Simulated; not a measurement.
# Collinear magnetic orders of CoCl2

Does CoCl2 prefer parallel or opposed moments?

Method: PBEsol with U = 3.5 eV on Co d; plane-wave spin-polarised DFT, collinear, PAW, self-consistent single point; PAW set soft_1.

## (1) The starting structure

Symmetry: P-3m1, No. 164, trigonal system. Conventional cell: a = 3.540 Å, b = 3.540 Å, c = 5.973 Å, α = 90.00°, β = 90.00°, γ = 120.00°. Nearest to Co lie 6 Cl at 2.44 Å. Cl has 3 Co at 2.44 Å nearest. Farther neighbours and most contacts between anions are not listed.

## (2) Start 1: ferro +

The first start has every moment pointing the same way.

Contents of input.yaml:

```yaml
crystal:
  lattice:
    - [3.5400119547, 0.0, 0.0]
    - [-1.7700059773, 3.0657402824, 0.0]
    - [0.0, 0.0, 5.97250627]
  atoms:
    - { symbol: Co, position: [0.0, 0.0, 0.0], spin: 3.0 }
    - { symbol: Cl, position: [0.66666667, 0.33333333, 0.77825512] }
    - { symbol: Cl, position: [0.33333333, 0.66666667, 0.22174488] }
magnetization:
  spin_polarized: true
kpoints:
  mp_grid: { grid: [10, 10, 6] }
hamiltonian:
  xc: pbesol
  hubbard: { sites: [{ species: Co, l: d, u_eff: 3.5 }] }
  pseudopotentials: { kind: paw, paw: { folder: soft_1 }, xc_functional: pbe }
scf:
  occupations: { method: fermi_dirac, width: 0.05 }
checkpoint:
  write: ground.run
  compress: false
  write_wavefunctions: false
  write_every: 100000
output:
  write_density: true
  write_potential: true
  elf: true
  volumetric_format: npy
```

Run with:

```console
$ dft run input.yaml --threads 4 --pin off --max-ram 8192MiB --backend cpu --events-out ev --progress --plain --runs-dir out
```

Numbers of over 12 decimals in the logs are rounded to 6 here.

Log:

```text
Co: projections on atomic orbitals take those of the free atom [Ne] 3s2 3p6 3d7 4s2, of charge +0.00 (hamiltonian.pseudopotentials.projection_atoms); the dataset's partial waves leave at most 1.3e-6 of an orbital's norm unspanned inside its sphere
Cl: projections on atomic orbitals take those of the free atom [Ne] 3s2 3p5, of charge +0.00 (hamiltonian.pseudopotentials.projection_atoms); the dataset's partial waves leave at most 1.3e-7 of an orbital's norm unspanned inside its sphere
Engine: dft, aarch64-unknown-linux-gnu
Pseudopotentials: kind: paw
Pseudopotential: Co, paw, valence charge 17, recommended cutoff 420 eV (normal), soft_1/Co.paw
Pseudopotential: Cl, paw, valence charge 7, recommended cutoff 420 eV (normal), soft_1/Cl.paw
Functional definition: PBEsol
  exchange = pbesol_x
  correlation = pbesol_c
Crystal: 3 atoms, lattice volume = 64.818 Å³
Basis set: ecut = 420 eV, 1285 PW (Γ)
Bands: 21, of which v1, the nominal top of the filled ones, is band 16 counted from 1 (15 counted from 0)
Symmetry: 12 space group operations
Space group: P-3m1 (ITA 164), of the structure as read, at distance tolerance 4.0e-5 Å
Magnetic group: BNS 164.85 (UNI 1315), of the structure as read, at distance tolerance 4.0e-5 Å
k-points: 72 of 600
Non-local potential: Co, projectors of the file, l = 0: 3, l = 1: 2, l = 2: 3, l = 3: 1
Non-local potential: Cl, projectors of the file, l = 0: 2, l = 1: 2, l = 2: 1
PAW form: soft (Blöchl's): semilocal exchange-correlation on the pseudo side does not see the compensation charge
PAW frozen core: Co, regenerated for the run's functional, and the local potential with it (the file was generated under x = pbe(κ = 0.804, μ = 0.219515), c = pbe(β = 0.066725))
PAW frozen core: Cl, regenerated for the run's functional, and the local potential with it (the file was generated under x = pbe(κ = 0.804, μ = 0.219515), c = pbe(β = 0.066725))
PAW one-centre angular grid: Co, 590 points (default); XC on 64 Gauss nodes
PAW one-centre angular grid: Cl, 110 points (default); XC on 64 Gauss nodes
Initial density: superposition of atomic densities (chi_scale 0.1, normalization cell, long waves kept (reshape's long-wave potential 0.26 eV rms))
Starting moments: Σ|m| = 3 μB on 1 of 3 sites
Initial wavefunctions: pseudopotential atomic-orbital guess
Functional: x = pbesol(κ = 0.804, μ = 0.123457), c = pbesol(β = 0.046)
SCF iter   1: F=—  HF=-7225.642505 eV  |F-HF|=—  |Δ(HF+E_count)|=         —  Δρ=3.45e-1 (↑6.45e-2 ↓3.45e-1)  dr2=1.10e2  dr2_m=1.27e1  M=0.813 μB ∫|m|=0.841 μB  β_m=0.30  ethr=3.10e-3  ⟨swp⟩=6.6  Hψ=15796  notcnv=0
preconditioner: auto → Kerker (q_TF=auto, 2.413 Å⁻¹)  [metal: Δε(μ)=0.002 eV  Ē_g=12.160 eV  σ=0.050 eV  W_gap=0.01  n_scr=22 (ndim 8)  ℏωp=22.1 eV  f_vac=0.127  D(μ)=5.05/eV (n_scr^D=54)]
spin=Collinear: Kerker preconditioning applied to the charge; magnetization (m = ρ↑ − ρ↓) channel mixes plain (no charge-response kernel on spin).
SCF iter   2: F=—  HF=-7215.639726 eV  |F-HF|=—  |Δ(HF+E_count)|=    1.00e1  Δρ=8.89e-2 (↑3.71e-2 ↓8.89e-2)  dr2=4.33e0  dr2_m=6.57e-1  M=3.000 μB ∫|m|=3.003 μB  β_m=1.00  ethr=3.10e-3  ⟨swp⟩=4.0  Hψ=9391  notcnv=0  defer=1
SCF iter   3: F=—  HF=-7214.239367 eV  |F-HF|=—  |Δ(HF+E_count)|=    1.40e0  Δρ=2.78e-2 (↑2.06e-2 ↓2.78e-2)  dr2=1.29e0  dr2_m=5.51e-2  M=2.998 μB ∫|m|=3.012 μB  β_m=0.30  ethr=3.10e-3  ⟨swp⟩=2.7  Hψ=7351  notcnv=0
SCF iter   4: F=—  HF=-7214.538908 eV  |F-HF|=—  |Δ(HF+E_count)|=   3.00e-1  Δρ=2.38e-2 (↑1.45e-2 ↓2.38e-2)  dr2=1.10e0  dr2_m=5.39e-2  M=2.939 μB ∫|m|=2.957 μB  β_m=0.30  ethr=3.10e-3  ⟨swp⟩=2.8  Hψ=7054  notcnv=0  defer=127
Mixer restart at iter 4: flushing history
spin-set hold released at iteration 4 (site moments contracting): the magnetisation degrees of freedom join the quasi-Newton model from the next iteration; the mixer history was flushed
SCF iter   5: F=—  HF=-7214.782839 eV  |F-HF|=—  |Δ(HF+E_count)|=   2.44e-1  Δρ=1.97e-2 (↑5.68e-3 ↓1.97e-2)  dr2=3.04e-1  dr2_m=6.68e-2  M=3.000 μB ∫|m|=3.025 μB  β_m=0.43  ethr=3.10e-3  ⟨swp⟩=2.4  Hψ=4892  notcnv=0  defer=127
SCF iter   6: F=—  HF=-7215.147329 eV  |F-HF|=—  |Δ(HF+E_count)|=   3.64e-1  Δρ=1.41e-2 (↑4.31e-3 ↓1.41e-2)  dr2=1.83e-1  dr2_m=3.65e-2  M=3.000 μB ∫|m|=3.025 μB  β_m=0.45  ethr=9.80e-4  ⟨swp⟩=2.1  Hψ=4378  notcnv=0  defer=126
SCF iter   7: F=—  HF=-7215.346754 eV  |F-HF|=—  |Δ(HF+E_count)|=   1.99e-1  Δρ=6.02e-3 (↑2.37e-3 ↓6.02e-3)  dr2=6.07e-2  dr2_m=6.17e-3  M=3.000 μB ∫|m|=3.024 μB  β_m=0.78  ethr=5.89e-4  ⟨swp⟩=2.9  Hψ=5010  notcnv=0  defer=126
SCF iter   8: F=—  HF=-7215.373471 eV  |F-HF|=—  |Δ(HF+E_count)|=   2.67e-2  Δρ=2.50e-3 (↑1.56e-3 ↓2.50e-3)  dr2=1.84e-2  dr2_m=2.62e-4  M=3.000 μB ∫|m|=3.021 μB  β_m=0.89  ethr=1.96e-4  ⟨swp⟩=2.6  Hψ=5741  notcnv=0  defer=125
SCF iter   9: F=—  HF=-7215.375547 eV  |F-HF|=—  |Δ(HF+E_count)|=   2.08e-3  Δρ=2.40e-3 (↑3.12e-4 ↓2.40e-3)  dr2=5.86e-3  dr2_m=7.39e-4  M=3.000 μB ∫|m|=3.021 μB  β_m=0.88  ethr=5.92e-5  ⟨swp⟩=2.4  Hψ=4725  notcnv=0  defer=125
SCF iter  10: F=—  HF=-7215.375419 eV  |F-HF|=—  |Δ(HF+E_count)|=   1.28e-4  Δρ=6.20e-4 (↑1.91e-4 ↓6.20e-4)  dr2=5.39e-4  dr2_m=6.68e-5  M=3.000 μB ∫|m|=3.021 μB  β_m=0.94  ethr=1.89e-5  ⟨swp⟩=2.2  Hψ=4254  notcnv=0  defer=125
SCF iter  11: F=—  HF=-7215.375514 eV  |F-HF|=—  |Δ(HF+E_count)|=   9.55e-5  Δρ=1.68e-4 (↑5.01e-5 ↓1.68e-4)  dr2=2.22e-5  dr2_m=3.57e-6  M=3.000 μB ∫|m|=3.021 μB  β_m=0.97  ethr=1.74e-6  ⟨swp⟩=2.0  Hψ=4214  notcnv=0  defer=125
SCF iter  12: F=—  HF=-7215.375531 eV  |F-HF|=—  |Δ(HF+E_count)|=   1.64e-5  Δρ=9.05e-5 (↑3.71e-5 ↓9.05e-5)  dr2=3.32e-6  dr2_m=1.58e-6  M=3.000 μB ∫|m|=3.021 μB  β_m=0.98  ethr=7.15e-8  ⟨swp⟩=2.0  Hψ=4370  notcnv=0  defer=125
SCF iter  13: F=—  HF=-7215.375535 eV  |F-HF|=—  |Δ(HF+E_count)|=   4.56e-6  Δρ=1.73e-5 (↑1.41e-5 ↓1.73e-5)  dr2=5.12e-7  dr2_m=1.43e-8  M=3.000 μB ∫|m|=3.021 μB  β_m=0.99  ethr=1.07e-8  ⟨swp⟩=2.1  Hψ=4864  notcnv=0  defer=125
SCF iter  14: F=-7215.375535 eV  HF=-7215.375535 eV  |F-HF|=5.74e-8  |Δ(HF+E_count)|=   1.98e-8  Δρ=5.52e-6 (↑5.26e-6 ↓5.52e-6)  dr2=7.76e-8  dr2_m=6.20e-10  M=3.000 μB ∫|m|=3.021 μB  ethr=3.23e-10  ⟨swp⟩=5.5  Hψ=13834  notcnv=0
SCF 1 converged in 14 iterations: F = -7215.375535 eV  dr2 = 7.76e-8
  greatest PAW one-centre occupation: 1.003 electrons in one spin orbital (limit 2), on the Co atom at site 0 (counted from 0), in its partial waves of l = 1
Symmetry: 4 space group operations
k-points: 172 of 600
Initial density: read from a saved state, or passed on in memory by an earlier SCF of this step, an earlier step, the calling program or the single point that the run made first
Starting moments: Σ|m| = 3 μB on 1 of 3 sites; this step starts from the density that it was given
Initial wavefunctions: those read from a saved state, or passed on in memory by an earlier step or the calling program
iter 1 solved again at ethr=2.48e-10 eV; its pass at ethr=3.23e-6 eV (dr2=7.68e-8 eV) is discarded
SCF iter   1: F=—  HF=-7215.375535 eV  |F-HF|=—  |Δ(HF+E_count)|=         —  Δρ=5.49e-6 (↑5.22e-6 ↓5.49e-6)  dr2=7.67e-8  dr2_m=6.06e-10  M=3.000 μB ∫|m|=3.021 μB  ethr=2.48e-10  ⟨swp⟩=1.0  Hψ=43356  notcnv=0
preconditioner: auto → Resta (q_TF=auto, 2.413 Å⁻¹)  ε∞=4.7  [insulator: Δε(μ)=2.408 eV  Ē_g=11.439 eV  σ=0.050 eV  W_gap=1.00  n_scr=22 (ndim 8)  ℏωp=22.1 eV  f_vac=0.152  D(μ)=0.00/eV (n_scr^D=0)  ε∞_Penn≈4.7]
spin=Collinear: Resta preconditioning applied to the charge; magnetization (m = ρ↑ − ρ↓) channel mixes plain (no charge-response kernel on spin).
SCF iter   2: F=—  HF=-7215.372252 eV  |F-HF|=—  |Δ(HF+E_count)|=   3.28e-3  Δρ=6.68e-4 (↑3.41e-4 ↓6.68e-4)  dr2=5.37e-4  dr2_m=2.27e-5  M=3.000 μB ∫|m|=3.022 μB  ethr=3.23e-6  ⟨swp⟩=1.0  Hψ=39837  notcnv=0
SCF iter   3: F=—  HF=-7215.375500 eV  |F-HF|=—  |Δ(HF+E_count)|=   3.25e-3  Δρ=8.37e-5 (↑3.68e-5 ↓8.37e-5)  dr2=6.51e-6  dr2_m=6.02e-7  M=3.000 μB ∫|m|=3.021 μB  ethr=3.06e-6  ⟨swp⟩=1.0  Hψ=17374  notcnv=0
SCF iter   4: F=-7215.375535 eV  HF=-7215.375535 eV  |F-HF|=1.33e-9  |Δ(HF+E_count)|=   3.57e-5  Δρ=3.53e-6 (↑2.01e-6 ↓3.53e-6)  dr2=1.23e-8  dr2_m=1.82e-9  M=3.000 μB ∫|m|=3.021 μB  ethr=3.23e-10  ⟨swp⟩=2.0  Hψ=20399  notcnv=0
SCF 2 converged in 4 iterations: F = -7215.375535 eV  dr2 = 1.23e-8
an SCF along what the orbitals of the run's state read of its open shells (or to have them read: on a GPU, or by another smearing), with 8 of the crystal's symmetry operations given up (172 k-points in place of 72), reached no lower state that the run goes on to. This is no proof of a minimum
SCF converged after 14 iterations
Magnetization: 3.0000 μB (17.0000 up, 14.0000 down)
Absolute magnetization: 3.0179 μB (∫|ρ↑−ρ↓|, with the PAW one-centre terms)
Spin contamination: 0.0045 ħ² per cell (⟨S²⟩ above its minimum at these occupations)
Per-site moments (μB) at R_I (Å): [(2.599734, 1.004604), (0.127801, 1.004604), (0.127801, 1.004604)]
Free energy (F): -7215.375535 eV
Harris-Foulkes:  -7215.375535 eV  (|F-HF|=5.74e-8)
Internal energy: -7215.375535 eV  (E = F + TS)
E sigma→0 (E₀):  -7215.375535 eV
Fermi energy:    5.214569 eV
--- Per-component energies (eV) ---
  E_band       = -515.539691
  E_kinetic    = 590.592497
  E_local      = -5382.883661  (includes V_loc(G=0)·N_el)
  E_nonlocal   = 503.925396
  E_hartree    = 2346.243234
  E_xc         = -300.640722
  E_vxc        = -345.419795  (∫ρ·V_xc dr)
  E_hubbard    = 0.611313  (on-site DFT+U / exact-exchange correction)
  E_vhub       = -11.628235  (the Hubbard potential's part of the band-sum identity)
  E_paw        = -2824.626282  (= ΣΔE_a)
  E_vpaw       = -562.593126  (= ΣTr[D̂ρ^β])
  E_aug_tail   = 0.000212  (compensation charges beyond the density's cutoff)
  E_ewald      = -2148.942806
  E_core_change = 0.345284  (= ΣΔE_core)
  E_smearing   = -0.000000  (= −TS)
  E_closure    = 0.000000  (closes the sum)
  Σ components = -7215.375535   (vs F -7215.375535, Δ=0.00e0)
--- Band table (eV; the first three rows and the last of 144) ---
  k-point 0 ↑: bands = [... 12 lower, 3.0345, 3.0345, 3.1755, 4.0043, 4.0043, 8.7647, 10.3101, 13.5447, ... 1 higher]
  k-point 1 ↑: bands = [... 12 lower, 2.9587, 3.0234, 3.0234, 4.0176, 4.0176, 9.0137, 10.3320, 13.5136, ... 1 higher]
  k-point 2 ↑: bands = [... 12 lower, 2.4837, 3.0018, 3.0018, 4.0436, 4.0436, 9.5546, 10.3582, 13.4546, ... 1 higher]
  k-point 71 ↓: bands = [... 12 lower, 3.2098, 3.2553, 6.4783, 7.0934, 7.2305, 11.4683, 12.5131, 12.8385, ... 1 higher]
Occupation matrices written to <dir>
```

The job ended after 19 s (4 threads of Arm Neoverse V1, shared host; peak memory 1.3 GiB).

Site moment by atom:

```
atom  site moment (μB)
 Co1              2.60
 Cl2              0.13
 Cl3              0.13
```

The run ends ferromagnetic, with moments up to 2.60 μB.

Spin density in the ac plane at fractional y = 0.000, with atoms of Co within 0.2 Å of it.

Ten even steps from '0' (0.0 e/Å³) to '9' (8.3 e/Å³), each cell a mean:
```
63000000000014
21000000000001
00000000000000
00000000000000
00000000000000
00000000000000
00000000000000
00000000000000
00000000000000
00000000000000
00000000000000
00000000000000
00000000000000
00000000000000
00000000000000
00000000000000
00000000000000
00000000000000
00000000000000
00000000000000
11000000000001
52000000000013
95100000000016
```
Columns run along a (3.5 Å), rows up along c (6.0 Å). Atoms in or near the plane, at fractional coordinates: Co at (0.00, 0.00).

Valence density in the ac plane at fractional y = 0.000, with atoms of Co within 0.2 Å of it. It is the smooth field of the valence electrons, not physical close to the nuclei.

Values in e/Å³, 23 rows by 14 columns, each cell a mean:
```
30 17  5  1  0  0  0  0  0  0  0  1  7 20
 8  5  2  1  0  0  0  0  0  0  0  1  2  6
 1  1  1  0  0  0  0  0  0  0  0  0  1  1
 0  0  0  0  0  0  0  0  0  0  0  0  0  0
 0  0  0  0  0  0  0  0  0  0  0  0  0  0
 0  0  0  0  0  0  0  0  0  0  0  0  0  0
 0  0  0  0  0  0  0  0  0  0  0  0  0  0
 0  0  0  0  0  0  0  0  0  0  0  0  0  0
 0  0  0  0  0  0  0  0  0  0  0  0  0  0
 0  0  0  0  0  0  0  0  0  0  0  0  0  0
 0  0  0  0  0  0  0  0  0  0  0  0  0  0
 0  0  0  0  0  0  0  0  0  0  0  0  0  0
 0  0  0  0  0  0  0  0  0  0  0  0  0  0
 0  0  0  0  0  0  0  0  0  0  0  0  0  0
 0  0  0  0  0  0  0  0  0  0  0  0  0  0
 0  0  0  0  0  0  0  0  0  0  0  0  0  0
 0  0  0  0  0  0  0  0  0  0  0  0  0  0
 0  0  0  0  0  0  0  0  0  0  0  0  0  0
 0  0  0  0  0  0  0  0  0  0  0  0  0  0
 1  1  0  0  0  0  0  0  0  0  0  0  0  1
 6  4  2  1  0  0  0  0  0  0  0  1  2  4
25 14  4  1  0  0  0  0  0  0  0  1  6 17
46 26  7  1  0  0  0  0  0  0  0  2  9 31
```
Columns run along a (3.5 Å), rows up along c (6.0 Å). Atoms in or near the plane, at fractional coordinates: Co at (0.00, 0.00).

ELF in the ac plane at fractional y = 0.000, with atoms of Co within 0.2 Å of it. It is the smooth field of the valence electrons, not physical close to the nuclei.

Values, 23 rows by 14 columns, each cell a mean:
```
0.66 0.55 0.37 0.20 0.11 0.13 0.15 0.15 0.15 0.12 0.12 0.24 0.41 0.58
0.40 0.37 0.30 0.17 0.15 0.24 0.33 0.36 0.31 0.22 0.14 0.20 0.31 0.38
0.19 0.19 0.17 0.14 0.24 0.43 0.55 0.59 0.53 0.39 0.20 0.14 0.18 0.19
0.07 0.08 0.11 0.20 0.42 0.61 0.71 0.73 0.70 0.59 0.36 0.16 0.10 0.08
0.06 0.07 0.13 0.28 0.53 0.69 0.76 0.77 0.75 0.67 0.47 0.23 0.11 0.07
0.05 0.06 0.12 0.30 0.55 0.70 0.76 0.78 0.76 0.69 0.50 0.25 0.11 0.06
0.03 0.04 0.09 0.26 0.51 0.66 0.74 0.76 0.73 0.65 0.45 0.21 0.08 0.04
0.02 0.02 0.06 0.18 0.40 0.56 0.65 0.67 0.64 0.54 0.34 0.14 0.05 0.02
0.01 0.01 0.03 0.10 0.24 0.38 0.47 0.49 0.45 0.35 0.20 0.08 0.03 0.01
0.00 0.01 0.01 0.04 0.08 0.13 0.17 0.19 0.17 0.12 0.07 0.03 0.01 0.01
0.00 0.00 0.00 0.01 0.01 0.02 0.02 0.02 0.02 0.02 0.01 0.01 0.00 0.00
0.00 0.00 0.00 0.01 0.01 0.01 0.02 0.02 0.02 0.01 0.01 0.01 0.00 0.00
0.00 0.00 0.01 0.02 0.05 0.08 0.10 0.11 0.10 0.07 0.04 0.02 0.01 0.00
0.01 0.01 0.03 0.09 0.20 0.32 0.41 0.44 0.40 0.30 0.17 0.07 0.02 0.01
0.01 0.02 0.05 0.17 0.37 0.53 0.63 0.65 0.61 0.51 0.32 0.13 0.05 0.02
0.03 0.04 0.09 0.25 0.48 0.65 0.72 0.74 0.71 0.62 0.43 0.19 0.07 0.03
0.04 0.06 0.12 0.30 0.55 0.70 0.76 0.78 0.75 0.68 0.49 0.24 0.10 0.05
0.06 0.07 0.13 0.29 0.54 0.70 0.76 0.77 0.76 0.68 0.48 0.24 0.11 0.07
0.06 0.08 0.11 0.22 0.45 0.64 0.73 0.74 0.72 0.61 0.39 0.18 0.10 0.07
0.14 0.15 0.14 0.15 0.29 0.49 0.61 0.64 0.59 0.46 0.24 0.14 0.14 0.15
0.35 0.33 0.27 0.17 0.16 0.27 0.37 0.41 0.36 0.25 0.14 0.19 0.29 0.34
0.61 0.52 0.37 0.20 0.11 0.14 0.18 0.19 0.17 0.13 0.12 0.24 0.39 0.54
0.77 0.62 0.39 0.20 0.10 0.10 0.10 0.10 0.10 0.09 0.11 0.24 0.43 0.66
```
Columns run along a (3.5 Å), rows up along c (6.0 Å). Atoms in or near the plane, at fractional coordinates: Co at (0.00, 0.00).

## (3) Order 2, typed as antiferro q=(0,1/2,0) +−

Wavevectors q are in fractions of the reciprocal vectors of the first cell as typed.

Opposed moments come next; the k mesh has the same density, so that energies compare.

The shells start from the occupation matrices of the lowest run so far, in the hope that the orders share one orbital state.

This order needs a doubled cell of 6 atoms.

Contents of input.yaml:

```yaml
crystal:
  lattice:
    - [3.5400119547, 0.0, 0.0]
    - [-3.5400119546, 6.1314805648, 0.0]
    - [0.0, 0.0, 5.97250627]
  atoms:
    - { symbol: Co, position: [0.0, 0.0, 0.0], spin: 3.0 }
    - { symbol: Co, position: [0.0, 0.5, 0.0], spin: -3.0 }
    - { symbol: Cl, position: [0.66666667, 0.166666665, 0.77825512] }
    - { symbol: Cl, position: [0.66666667, 0.666666665, 0.77825512] }
    - { symbol: Cl, position: [0.33333333, 0.333333335, 0.22174488] }
    - { symbol: Cl, position: [0.33333333, 0.833333335, 0.22174488] }
magnetization:
  spin_polarized: true
kpoints:
  mp_grid: { grid: [10, 5, 6] }
hamiltonian:
  xc: pbesol
  hubbard:
    occupation_matrices:
      a0_more:
        matrix:
          - [0.998, 0.0, 0.0, 0.0, 0.0]
          - [0.0, 0.9969, 0.0, 0.0, 0.0001]
          - [0.0, 0.0, 0.9969, 0.0001, 0.0]
          - [0.0, 0.0, 0.0001, 0.9968, 0.0]
          - [0.0, 0.0001, 0.0, 0.0, 0.9968]
      a0_less:
        matrix:
          - [0.0351, 0.0, 0.0, 0.0, 0.0]
          - [0.0, 0.6189, 0.0, 0.0, -0.4082]
          - [0.0, 0.0, 0.6189, -0.4082, 0.0]
          - [0.0, 0.0, -0.4082, 0.5423, 0.0]
          - [0.0, -0.4082, 0.0, 0.0, 0.5423]
    sites:
      - { site: 0, l: d, u_eff: 3.5, starting_ns: [{ spin: up, occupation_matrix: a0_more }, { spin: down, occupation_matrix: a0_less }] }
      - { site: 1, l: d, u_eff: 3.5, starting_ns: [{ spin: up, occupation_matrix: a0_less }, { spin: down, occupation_matrix: a0_more }] }
  pseudopotentials: { kind: paw, paw: { folder: soft_1 }, xc_functional: pbe }
scf:
  occupations: { method: fermi_dirac, width: 0.05 }
  lower_state_search: "off"
checkpoint:
  write: ground.run
  compress: false
  write_wavefunctions: false
  write_every: 100000
```

Log:

```text
[...]
Crystal: 6 atoms, lattice volume = 129.636 Å³
Basis set: ecut = 420 eV, 2553 PW (Γ)
Bands: 41, of which v1, the nominal top of the filled ones, is band 31 counted from 1 (30 counted from 0)
Symmetry: 4 space group operations
[...]
k-points: 96 of 300
[...]
Starting moments: Σ|m| = 6 μB on 2 of 6 sites
Starting magnetic order: antiferromagnet; a translation exchanges its spin sublattices: spin-degenerate at every k-point
[...]
SCF iter   1: F=—  HF=-14449.799698 eV  |F-HF|=—  |Δ(HF+E_count)|=         —  Δρ=2.41e-1 (↑2.41e-1 ↓2.41e-1)  dr2=2.10e2  dr2_m=2.38e1  M=0.000 μB ∫|m|=1.364 μB  β_m=0.30  ethr=3.10e-3  ⟨swp⟩=7.8  Hψ=18216  notcnv=0  defer=53
[...]
SCF iter  14: F=-14430.742461 eV  HF=-14430.742461 eV  |F-HF|=7.47e-8  |Δ(HF+E_count)|=   8.87e-8  Δρ=5.42e-6 (↑5.42e-6 ↓5.42e-6)  dr2=9.88e-8  dr2_m=4.79e-9  M=0.000 μB ∫|m|=5.743 μB  ethr=2.64e-11  ⟨swp⟩=1.1  Hψ=12387  notcnv=0
SCF 1 converged in 14 iterations: F = -14430.742461 eV  dr2 = 9.88e-8
[...]
SCF converged after 14 iterations
an eigenvalue changed by more than its tolerance at an iteration that met the thresholds in force, so the SCF went on 2 times, its first undamped step at iteration 13: the last check found none over its tolerance
Magnetization: 0.0000 μB (31.0000 up, 31.0000 down)
Absolute magnetization: 5.7389 μB (∫|ρ↑−ρ↓|, with the PAW one-centre terms)
[...]
Per-site moments (μB) at R_I (Å): [(2.597674, 1.004604), (-2.597674, 1.004604), (0.040837, 1.004604), (-0.040837, 1.004604), (-0.040837, 1.004604), (0.040837, 1.004604)]
Free energy (F): -14430.742461 eV
[...]
Internal energy: -14430.742461 eV  (E = F + TS)
E sigma→0 (E₀):  -14430.742461 eV
Fermi energy:    5.250696 eV
[...]
--- Specified on-site occupations, and those of the state reported ---
  electrons in the specified blocks: 14.6858 specified, 14.6844 found
  site 1 (l=d) ↑: largest change of an orbital's occupation 0.0037; electrons 2.3575 specified, 2.3572 found; spectral distance 0.0044
  site 0 (l=d) ↓: largest change of an orbital's occupation 0.0037; electrons 2.3575 specified, 2.3572 found; spectral distance 0.0044
[...]
Occupation matrices written to <dir>
```

The job ended after 14 s (4 threads; peak memory 0.98 GiB).

Site moment by atom:

```
atom  site moment (μB)
 Co1              2.60
 Co2             -2.60
 Cl3              0.04
 Cl4             -0.04
 Cl5             -0.04
 Cl6              0.04
```

The run ends antiferromagnetic, with moments up to 2.60 μB, 1.43 meV an atom above the first run in free energy.

[end of part 1 of 2]

[Logs and program files are shortened in this print: banners, set-up blocks, solver, clock and traceback lines can be left out without a mark of their own.]

[Logs are printed without paths, hosts, clocks, repeated set-up lines and the standing remarks that a program may print on its own settings, such as how far it seeks lower states.]

[Hosts, paths, dates, database ids (printed as entryN), source tags and the programs' standing remarks are cut or masked in the printed files.]

[Where a cell is said to come from a database of computed structures, the database is the Materials Project.]
